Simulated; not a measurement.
**Bi2S3 (Bismuthinite): band gap by G0W0 on PBE**

How far does one-shot GW move the PBE gap of Bi2S3 (Bismuthinite)?

Method: PBE, then G0W0 on it, plane waves, PAW.

**The experiments to reproduce.**

- Gap 1.3 eV: band gap, approximate experimental value from earlier reports; bulk crystal (pristine material, literature) (quoted in “Thermoelectric Performance of n-Type Magnetic Element Doped Bi2S3”, 2022, pmc:9096796).

Most raw output is cut from this account.

## Step 1: The starting structure

The structure is orthorhombic, space group Pnma (No. 62). The conventional cell has a = 11.316 Å, b = 3.971 Å, c = 11.178 Å, α = 90.00°, β = 90.00°, γ = 90.00°. Nearest to Bi lie 6 S at 2.67 to 3.06 Å. Nearest to Bi lie 7 S at 2.59 to 3.32 Å. Nearest to S lie 3 Bi at 2.68 to 2.74 Å. S has 5 Bi at 2.59 to 3.06 Å nearest. Nearest to S lie 5 Bi at 2.67 to 3.32 Å. Farther neighbours and most contacts between anions are not listed.

The cell and positions come from the Crystallography Open Database and are kept as given unless a step says otherwise. Spin-orbit coupling is left out unless a step names it. The default PAW set here is soft_2. Its files were made with PBE.

## Step 2: The PBE band structure

Levels along a band path, at the cheap level, show where the edges lie and whether the meshes to come will hold them.

This step: DFT, PBE, plane waves, PAW.

Contents of input.yaml:

```yaml
crystal:
  lattice:
    - [11.316, 0.0, 0.0]
    - [0.0, 3.9709, 0.0]
    - [0.0, 0.0, 11.178]
  atoms:
    - { symbol: Bi, position: [0.48339, 0.25, 0.32581] }
    - { symbol: Bi, position: [0.01661, 0.75, 0.82581] }
    - { symbol: Bi, position: [0.98339, 0.25, 0.17419] }
    - { symbol: Bi, position: [0.51661, 0.75, 0.67419] }
    - { symbol: Bi, position: [0.34069, 0.75, 0.03429] }
    - { symbol: Bi, position: [0.15931, 0.25, 0.53429] }
    - { symbol: Bi, position: [0.84069, 0.75, 0.46571] }
    - { symbol: Bi, position: [0.65931, 0.25, 0.96571] }
    - { symbol: S, position: [0.2854, 0.25, 0.1941] }
    - { symbol: S, position: [0.2146, 0.75, 0.6941] }
    - { symbol: S, position: [0.7854, 0.25, 0.3059] }
    - { symbol: S, position: [0.7146, 0.75, 0.8059] }
    - { symbol: S, position: [0.55, 0.75, 0.1284] }
    - { symbol: S, position: [0.95, 0.25, 0.6284] }
    - { symbol: S, position: [0.05, 0.75, 0.3716] }
    - { symbol: S, position: [0.45, 0.25, 0.8716] }
    - { symbol: S, position: [0.3756, 0.75, 0.4423] }
    - { symbol: S, position: [0.1244, 0.25, 0.9423] }
    - { symbol: S, position: [0.8756, 0.75, 0.0577] }
    - { symbol: S, position: [0.6244, 0.25, 0.5577] }
kpoints:
  mp_grid: { grid: [2, 6, 2] }
  band_path:
    path:
      - [[0.0, 0.0, 0.0], [0.5, 0.0, 0.0], [0.5, 0.5, 0.0], [0.0, 0.5, 0.0], [0.0, 0.0, 0.0], [0.0, 0.0, 0.5], [0.5, 0.0, 0.5], [0.5, 0.5, 0.5], [0.0, 0.5, 0.5], [0.0, 0.0, 0.5]]
      - [[0.5, 0.0, 0.0], [0.5, 0.0, 0.5]]
      - [[0.0, 0.5, 0.0], [0.0, 0.5, 0.5]]
      - [[0.5, 0.5, 0.0], [0.5, 0.5, 0.5]]
    npoints: 10
hamiltonian:
  xc: pbe
scf:
  occupations: { method: fermi_dirac, width: 0.02 }
  n_extra_bands: 10
output:
  eigenvalues: true
```

Run with:

```sh
$ dft run input.yaml --threads 16 --pin off --max-ram 82944MiB --backend cuda --events-out ev --progress --plain --runs-dir out --devices 1 --max-vram 78GiB
```

Wall time 3.3 s (1 × NVIDIA GB200 (shared by 2 runs) with 16 threads of Arm Neoverse V2, shared host); peak memory 1.3 GiB; 12 s of CPU time.

Numbers from this step:

```
filled bands         : 96
gap                  : 1.420 eV
valence top at       : k = (0.350, 0.000, 0.000)
conduction bottom at : k = (0.000, 0.000, 0.150)
least direct gap     : 1.454 eV
```

The gap is indirect, with the least direct gap 0.03 eV higher.

The electronic bands at the labelled points (eV, zero at the top of the highest nominally filled band):

```
    point  band 93  band 94  band 95  band 96  band 97  band 98  band 99  band 100
        Γ    -0.21    -0.21    -0.18    -0.12     1.43     1.75     1.90      2.18
  halfway    -0.30    -0.27    -0.12    -0.01     1.66     1.68     1.94      2.04
        X    -0.31    -0.31    -0.02    -0.02     1.78     1.78     1.96      1.96
  halfway    -0.43    -0.43    -0.37    -0.37     1.69     1.69     2.76      2.76
        S    -0.37    -0.37    -0.37    -0.37     2.44     2.44     2.44      2.44
  halfway    -0.48    -0.48    -0.31    -0.31     2.33     2.33     2.44      2.44
        Y    -0.53    -0.53    -0.26    -0.26     2.29     2.29     2.42      2.42
  halfway    -0.48    -0.40    -0.31    -0.23     1.59     2.18     2.50      2.72
        Γ    -0.21    -0.21    -0.18    -0.12     1.43     1.75     1.90      2.18
  halfway    -0.36    -0.35    -0.15    -0.02     1.44     1.74     2.05      2.33
        Z    -0.33    -0.33    -0.10    -0.10     1.58     1.58     2.36      2.36
  halfway    -0.33    -0.33    -0.12    -0.12     1.62     1.62     2.34      2.34
        U    -0.27    -0.27    -0.17    -0.17     1.66     1.66     2.31      2.31
  halfway    -0.32    -0.32    -0.23    -0.23     2.30     2.30     2.37      2.37
        R    -0.64    -0.64    -0.64    -0.64     2.24     2.24     2.24      2.24
  halfway    -0.66    -0.66    -0.49    -0.49     2.08     2.08     2.30      2.30
        T    -0.57    -0.57    -0.38    -0.38     1.98     1.98     2.29      2.29
  halfway    -0.41    -0.41    -0.21    -0.21     2.10     2.10     2.20      2.20
        Z    -0.33    -0.33    -0.10    -0.10     1.58     1.58     2.36      2.36
jump to X    -0.31    -0.31    -0.02    -0.02     1.78     1.78     1.96      1.96
  halfway    -0.28    -0.28    -0.05    -0.05     1.68     1.68     2.19      2.19
        U    -0.27    -0.27    -0.17    -0.17     1.66     1.66     2.31      2.31
jump to Y    -0.53    -0.53    -0.26    -0.26     2.29     2.29     2.42      2.42
  halfway    -0.51    -0.51    -0.44    -0.44     2.08     2.08     2.32      2.32
        T    -0.57    -0.57    -0.38    -0.38     1.98     1.98     2.29      2.29
jump to S    -0.37    -0.37    -0.37    -0.37     2.44     2.44     2.44      2.44
```

## Step 3: G0W0 on the 2×4×2 mesh

Now the one-shot GW correction: screening in the RPA, then the self-energy of the levels asked for. This step takes hard PAW files.

This step: G0W0 on PBE, plane waves, PAW.

input.yaml: that of step 2 with these lines changed.

```diff
@@ -27,16 +27,13 @@
 kpoints:
-  mp_grid: { grid: [2, 6, 2] }
-  band_path:
-    path:
-      - [[0.0, 0.0, 0.0], [0.5, 0.0, 0.0], [0.5, 0.5, 0.0], [0.0, 0.5, 0.0], [0.0, 0.0, 0.0], [0.0, 0.0, 0.5], [0.5, 0.0, 0.5], [0.5, 0.5, 0.5], [0.0, 0.5, 0.5], [0.0, 0.0, 0.5]]
-      - [[0.5, 0.0, 0.0], [0.5, 0.0, 0.5]]
-      - [[0.0, 0.5, 0.0], [0.0, 0.5, 0.5]]
-      - [[0.5, 0.5, 0.0], [0.5, 0.5, 0.5]]
-    npoints: 10
+  mp_grid: { grid: [2, 4, 2] }
 hamiltonian:
   xc: pbe
+  pseudopotentials: { kind: paw, source: dft }
 scf:
-  occupations: { method: fermi_dirac, width: 0.02 }
-  n_extra_bands: 10
-output:
-  eigenvalues: true
+  occupations: { method: fixed }
+gw:
+  n_empty_bands: 2987
+  ecut_chi: 190.0
+  qp_bands: [v4, c4]
+  qp_kpoints: band_edges
+  screening: { model: contour_deformation }
```

Elapsed: 6.6 min, on 1 × NVIDIA GB200 (shared by 2 runs) with 16 threads; peak memory 25 GiB.

Numbers from this step:

| Quantity | Value |
| --- | --- |
| bands summed | 3115 |
| RPA ε∞ on this mesh (eigenvalues) | 10.01, 13.27, 13.44 |
| plane waves in the screening matrix | 3021 |
| q-points in the mesh | 16 |
| G0W0 gap on the mesh | 1.838 eV |
| k of the valence top | -0.5, 0, 0 |
| k of the conduction bottom | 0, 0, 0 |
| starting gap on the mesh | 1.460 eV |
| Z at the valence top | 0.7319 |
| Z at the conduction bottom | 0.7787 |
| least direct G0W0 gap on the computed points | 1.925 eV |

The gap on the mesh goes from 1.46 eV to 1.84 eV, a correction of +0.38 eV. Between the two edge states, bare exchange in place of the xc potential would open the gap by 5.22 eV, and correlation takes back 4.85 eV. The start differs from the 1.42 eV found before because this mesh misses an edge (the files differ too).

Limits: finite bands, cutoff and mesh; no spin-orbit coupling; coarse k mesh. v1 is the top filled band, c1 the lowest empty one. The levels before and after the correction (eV, zero at the valence-band top of each column):

```csv
,conduction bottom,valence top
Kohn-Sham,1.46,0.00
G0W0,1.84,0.00
```

```csv
,level,occupation,energy (eV)
Kohn-Sham,Γ v3,2,-0.191
Kohn-Sham,Γ v2,2,-0.156
Kohn-Sham,Γ v1,2,-0.103
Kohn-Sham,Γ c1,0,1.460
Kohn-Sham,Γ c2,0,1.783
Kohn-Sham,Γ c3,0,1.931
Kohn-Sham,(-0.5 0 0) v3,2,-0.286
Kohn-Sham,(-0.5 0 0) v2-v1,2,0.000
Kohn-Sham,(-0.5 0 0) c1-c2,0,1.807
Kohn-Sham,(-0.5 0 0) c3,0,1.984
G0W0,Γ v3,2,-0.178
G0W0,Γ v2,2,-0.179
G0W0,Γ v1,2,-0.087
G0W0,Γ c1,0,1.838
G0W0,Γ c2,0,2.258
G0W0,Γ c3,0,2.384
G0W0,(-0.5 0 0) v3,2,-0.265
G0W0,(-0.5 0 0) v2-v1,2,0.000
G0W0,(-0.5 0 0) c1-c2,0,2.276
G0W0,(-0.5 0 0) c3,0,2.438
```

Mean over the mesh in bins of 0.25 1/Å. The static inverse dielectric function, diagonal by length of q+G:

| length of q+G (Å⁻¹) | static inverse dielectric function, diagonal |
| --- | --- |
| 0.28 | 0.111 |
| 0.51 | 0.164 |
| 0.75 | 0.231 |
| 0.99 | 0.307 |
| 1.25 | 0.390 |
| 1.50 | 0.469 |
| 1.75 | 0.541 |
| 2.01 | 0.608 |
| 2.25 | 0.663 |
| 2.50 | 0.713 |
| 2.76 | 0.755 |
| 3.01 | 0.790 |
| 3.25 | 0.821 |
| 3.50 | 0.848 |
| 3.75 | 0.872 |
| 4.00 | 0.894 |
| 4.25 | 0.913 |
| 4.50 | 0.927 |
| 4.75 | 0.939 |
| 5.00 | 0.949 |
| 5.25 | 0.957 |
| 5.50 | 0.964 |
| 5.75 | 0.970 |
| 6.00 | 0.975 |
| 6.25 | 0.979 |
| 6.50 | 0.983 |
| 6.75 | 0.986 |
| 6.97 | 0.988 |

How the two edges are built up, in eV (the quasiparticle level is the starting level plus Σx plus Σc less Vxc):

```csv
run,edge,start,Σx,Σc,Vxc,Z,QP
G0W0,valence top,8.50,-17.47,1.57,-15.38,0.73,7.98
G0W0,conduction bottom,9.96,-9.66,-3.28,-12.80,0.78,9.81
```

The mesh misses an edge: the PBE gap is 1.46 eV on it and 1.42 eV over path and its own mesh together. Taking the shift of +0.38 eV as rigid gives 1.80 eV for the zone.

## Step 4: What spin-orbit coupling does to the gap

The many-body steps leave out spin-orbit coupling, so its effect is taken from a two-component run, with twice the bands.

This step: DFT, PBE with spin-orbit coupling, plane waves, PAW.

input.yaml: that of step 3 with these lines changed.

```diff
@@ -27,13 +27,26 @@
 kpoints:
-  mp_grid: { grid: [2, 4, 2] }
+  mp_grid: { grid: [2, 6, 2] }
+  band_path:
+    path:
+      - [0.0, 0.0, 0.0]
+      - [0.5, 0.0, 0.0]
+      - [0.5, 0.5, 0.0]
+      - [0.0, 0.5, 0.0]
+      - [0.0, 0.0, 0.5]
+      - [0.5, 0.0, 0.5]
+      - [0.5, 0.5, 0.5]
+      - [0.0, 0.5, 0.5]
+      - [0.35, 0.0, 0.0]
+      - [0.0, 0.0, 0.15]
+      - [0.0, 0.0, 0.2]
+    npoints: 1
 hamiltonian:
   xc: pbe
-  pseudopotentials: { kind: paw, source: dft }
 scf:
   occupations: { method: fixed }
-gw:
-  n_empty_bands: 2987
-  ecut_chi: 190.0
-  qp_bands: [v4, c4]
-  qp_kpoints: band_edges
-  screening: { model: contour_deformation }
+  n_extra_bands: 20
+magnetization:
+  noncollinear: true
+  spin_orbit: true
+output:
+  eigenvalues: true
```

Run time: 3.3 s. Hardware: 1 × NVIDIA GB200 (shared by 2 runs) with 16 threads; peak memory 2.2 GiB.

Numbers from this step:

- gap: 0.9776 eV
- valence top at: k = (0.350, 0.000, 0.000)
- conduction bottom at: k = (0.000, 0.000, 0.150)
- least direct gap: 1.009 eV

The gap stands −0.44 eV against PBE.

With spin-orbit coupling the PBE gap goes from 1.420 eV to 0.978 eV, a change of −0.443 eV, read at the same corners and edge points and on the mesh. Added to the G0W0 gap, 1.798 eV (1.838 eV on the mesh, less 0.040 eV for edges off it), it gives 1.355 eV.

## Step 5: Results

```json
{
  "PBE gap": "1.42 eV, indirect (only 33 meV under the direct gap)",
  "G0W0 gap on the mesh": "1.84 eV, from k = (-0.500, 0.000, 0.000) to k = Γ",
  "G0W0 gap over the zone (rigid shift)": "1.80 eV",
  "with the spin-orbit change": "1.36 eV",
  "GW settings": "2×4×2 mesh, 2987 empty bands, screening to 190 eV, hard PAW files",
  "known limits": "not at the basis limit; coarse k mesh"
}
```

In words: The correction moves the gap on the mesh from 1.46 eV to 1.84 eV (+0.38 eV): the valence edge shifts by −0.52 eV and the conduction edge by −0.14 eV on the run's own scale. Z is 0.73 and 0.78 at the edges, as usual for well-defined quasiparticles. The GW step took 6.6 min, about 120 times the 3.3 s of the PBE step. The run is at finite bands, cutoff and mesh; with a second rung (1627 bands and 120 eV gave 1.80 eV, 3115 bands and 190 eV 1.84 eV), a line in one over the bands estimates the limit at 1.88 eV on this mesh. Against experiment, by G0W0@PBE with the spin-orbit change: the gap of 1.36 eV lies +0.06 eV from the measured 1.3 eV (kind not stated, quoted 2022). The step to the limit would move the fundamental gap by +0.05 eV. The calculation has static nuclei and no excitons; a measured gap holds zero-point and thermal motion, which mostly lowers it. The 2×4×2 mesh is coarse for this cell (its supercell is 16 Å along the shortest edge). The RPA ε∞ on it, from the PBE start, is 10.01, 13.27 and 13.44; such meshes misread the long-range screening, most where the gap is narrow.

[Paths, hosts, dates, memory and timing lines, banners, echoed tables and standing remarks are left out of the program output.]

[Logs are printed without paths, hosts, clocks, repeated set-up lines and the standing remarks that a program may print on its own settings, such as how far it seeks lower states.]

[Runs of the session that timed out or met a known fault of the program may be left out.]

[Cells called generated may have been cut or substituted from an entry of the Crystallography Open Database or the Materials Project.]

[Hosts, paths, dates, database ids (printed as entryN), source tags and the programs' standing remarks are cut or masked in the printed files.]
